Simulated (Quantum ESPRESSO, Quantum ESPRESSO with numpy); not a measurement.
# What limits the mobility in CdF2, part 2 of 2

Estimate the carrier mobilities of CdF2 from masses, dielectric constants, phonons and deformation potentials. The cell was relaxed beforehand at this level; its volume lies 4.4 % under that of the starting entry.

Quantum ESPRESSO 7.5; DFT LDA, scalar-relativistic, plane waves, GBRV ultrasoft pseudopotentials.

So far, mean eps_0 (ions relaxed, fixed cell): step 6 (modes, infrared intensities and the static constant) 7.75.

**7. Zone-centre modes with the field of longitudinal waves**

Input file dynmat.in:

```
&input
   fildyn = 'g.dyn'
   asr = 'simple'
   fileig = 'dynmat.eig'
   q(1) = 1.0
   q(2) = 0.0
   q(3) = 0.0
/
```

Run with:

```sh
> dynmat.x -in dynmat.in > dynmat.out
```

The log of the run:

```text
[banner, memory and clock lines left out]
Program DYNMAT v.7.5

     Reading Dynamical Matrix from file g.dyn
     ...Force constants read
     ...epsilon and Z* read

     Polarizability (A^3 units)
     multiply by 0.609761 for Clausius-Mossotti correction
         5.710746    0.000000   -0.000000
         0.000000    5.710746    0.000000
         0.000000   -0.000000    5.710746

     IR activities are in (D/A)^2/amu units

# mode   [cm-1]    [THz]      IR
    1     -0.00   -0.0000    0.0000
    2      0.00    0.0000    0.0000
    3      0.00    0.0000    0.0000
[...]
freq (    7) =       9.539200 [THz] =     318.193478 [cm-1]
 ( -0.000000   0.000000     0.000000   0.000000     0.000000   0.000000   )
 ( -0.186799   0.000000     0.681987   0.000000     0.000000   0.000000   )
 (  0.186799   0.000000    -0.681987   0.000000     0.000000   0.000000   )
     freq (    8) =       9.539200 [THz] =     318.193478 [cm-1]
[...]
freq (    9) =      11.709332 [THz] =     390.581266 [cm-1]
[...]
( -0.687736   0.000000    -0.000000   0.000000     0.000000   0.000000   )
 ( -0.687736   0.000000    -0.000000   0.000000     0.000000   0.000000   )
 **************************************************************************
```

Elapsed: 0.47 s, on 1 thread of Arm Neoverse V2, shared host; peak memory 0.31 GiB.

**8. Models fed with these numbers**

The masses and dielectric data now enter closed formulas: Feynman's polaron for polar coupling, and, with the potentials and the stiffness, relaxation times for acoustic, polar and impurity scattering.

This step: DFT LDA, scalar-relativistic, plane waves, GBRV ultrasoft pseudopotentials (Quantum ESPRESSO with numpy post-processing).

This step gave:

- electron hydrogenic level: 82.9 meV, effective-mass donor or acceptor, conductivity mass and static constant
- electron bohr radius: 11.2 Å

Parabolic valleys; elastic rates added, polar scattering with in-scattering (Rode's ladder). Electrons at 300 K, model:

| n = N_ionised (cm^-3) | mobility (cm²/Vs) | \|S\| (uV/K) | conductivity (S/cm) | power factor (uW/cm K²) |
| --- | --- | --- | --- | --- |
| 1.00e15 | 76.9 | 908 | 0.0123 | 0.0102 |
| 1.00e16 | 75.8 | 711 | 0.121 | 0.0614 |
| 1.00e17 | 70.6 | 516 | 1.13 | 0.301 |
| 1.00e18 | 56.9 | 328 | 9.11 | 0.98 |
| 1.00e19 | 42.2 | 159 | 67.6 | 1.7 |
| 1.00e20 | 43.1 | 51 | 690 | 1.83 |

Isotropic Froehlich model, one effective LO mode; binding, v, w, mass and radius near 0 K, while the mobility takes v and w at 300 K. Polarons, by row:

| carrier | Froehlich alpha | alpha hw (meV) | Feynman binding energy (meV) | v | w | model mass v²/w² (band masses) | radius (Å) | Hellwarth mobility at 300 K (cm²/Vs) |
| --- | --- | --- | --- | --- | --- | --- | --- | --- |
| electron | 2.16 | 105 | 108 | 3.22 | 2.64 | 1.49 | 24.7 | 31.5 |
| hole | 6.33 | 306 | 349 | 5.03 | 1.73 | 8.47 | 4.13 | 0.42 |

300 K, model. The mobility, electron, mobility by carriers:

| carriers (cm^-3) | mobility, electron, mobility (cm²/Vs) |
| --- | --- |
| 1.0e15 | 76.9 |
| 1.0e16 | 75.8 |
| 1.0e17 | 70.6 |
| 1.0e18 | 56.9 |
| 1.0e19 | 42.2 |
| 1.0e20 | 43.1 |

Models at n = N_ionised = 1e16 cm^-3; no intervalley or optical deformation scattering. The electron mobility by temperature; values in cm²/Vs:

| temperature (K) | Hellwarth polaron | acoustic | polar optical | impurity | total |
| --- | --- | --- | --- | --- | --- |
| 100 | 613 | 33000 | 4870 | 6530 | 2130 |
| 150 | 131 | 18000 | 690 | 10300 | 572 |
| 200 | 63 | 11700 | 240 | 14400 | 222 |
| 300 | 31.5 | 6360 | 78.1 | 23500 | 75.8 |
| 400 | 22.6 | 4130 | 44.3 | 33500 | 43.5 |
| 500 | 18.6 | 2960 | 32 | 44300 | 31.5 |
| 700 | 14.7 | 1780 | 22.5 | 67800 | 22.2 |

Models at n = N_ionised = 1e16 cm^-3; no intervalley or optical deformation scattering. Hole mobility, Hellwarth polaron against temperature:

| temperature (K) | hole mobility, Hellwarth polaron (cm²/Vs) |
| --- | --- |
| 100 | 10.6 |
| 150 | 2.12 |
| 200 | 0.926 |
| 300 | 0.42 |
| 400 | 0.31 |
| 500 | 0.273 |
| 700 | 0.253 |

Formulas: α = (e²/4πε₀ħ)(1/ε∞ − 1/ε₀)√(m/2ħω) with the density-of-states mass of one valley; Feynman's variational v and w at temperature (Ōsaka), with Hellwarth's mobility on the conductivity mass; acoustic rate ∝ D² kT g(E)/C; Brooks–Herring impurities; elastic rates added at each energy, and the polar term solved with its in-scattering on Rode's ladder of energies E ± ħω; hydrogenic level 13.6 eV · m/ε₀² on the conductivity mass.

The models took:

| Item | Value |
| --- | --- |
| masses from | DFT LDA, scalar-relativistic, plane waves, GBRV ultrasoft pseudopotentials  |
| coupling from | DFT LDA, scalar-relativistic, plane waves, GBRV ultrasoft pseudopotentials  |
| ε∞ | 2.92  |
| ε static | 7.75  |
| LO energy | 48.43 meV, effective (Hellwarth-Biaggio B) |
| longitudinal modulus | 178.6 GPa |
| potential reference | electrostatic potential at the nuclei  |
| electron DOS mass | 0.366 m_e, one valley and band |
| electron conductivity mass | 0.366 m_e |
| electron valleys or bands | 1  |
| electron deformation potential | 4.61 eV (0.5 at least) |
| hole DOS mass | 3.13 m_e, one valley and band |
| hole conductivity mass | 2.8 m_e |
| hole valleys or bands | 6  |

**9. Summary of results**

| Property | Result |
| --- | --- |
| electron polaron | α = 2.16, binding 108 meV, Hellwarth mobility (polar modes) 31.5 cm²/Vs at 300 K |
| hole polaron | α = 6.33, binding 349 meV, Hellwarth mobility (polar modes) 0.42 cm²/Vs at 300 K |
| electron mobility, model, 300 K, 1e17 cm⁻³ | 70.6 cm²/Vs |
| electron hydrogenic level | 82.9 meV, effective-mass donor or acceptor, conductivity mass and static constant |
| electron bohr radius | 11.2 Å |

In words: The electron couples with intermediate strength, and forms a large polaron of raised mass. The hole couples strongly (α over 6): the continuum model fails near the lattice spacing, and a small polaron is likely. No relaxation-time mobility is given for the hole: its polar coupling is too strong for a scattering picture. The continuum model cannot tell whether a carrier traps itself on a few atoms, as holes do in many halides and oxides. Two models stand side by side: the polaron model dresses the carrier and counts polar modes alone, while the relaxation-time model keeps the bare mass and adds acoustic and impurity scattering, so their mobilities need not agree. Hellwarth's formula also reads low where kT is well under the phonon energy, by about 3kT/2ħω. For electrons at 300 K and 1e16 cm⁻³ the polar optical scattering limits the model's mobility. These are closed-form models on parabolic, isotropic bands, good for trends. They leave out intervalley, optical deformation and piezoelectric scattering, so where polar coupling is weak the mobilities can be several times too high, for holes up to ten times. Semilocal functionals usually give gaps that are too small, and light masses that are too light along with them. Spin–orbit coupling is left out, which can shift and split bands of the heavier elements.

[Launcher and loader lines and one remark on files are left out of these logs.]

[Logs are printed without paths, hosts, clocks, repeated set-up lines and the standing remarks that a program may print on its own settings, such as how far it seeks lower states.]

[Hosts, paths, dates, database ids (printed as entryN), source tags and the programs' standing remarks are cut or masked in the printed files.]
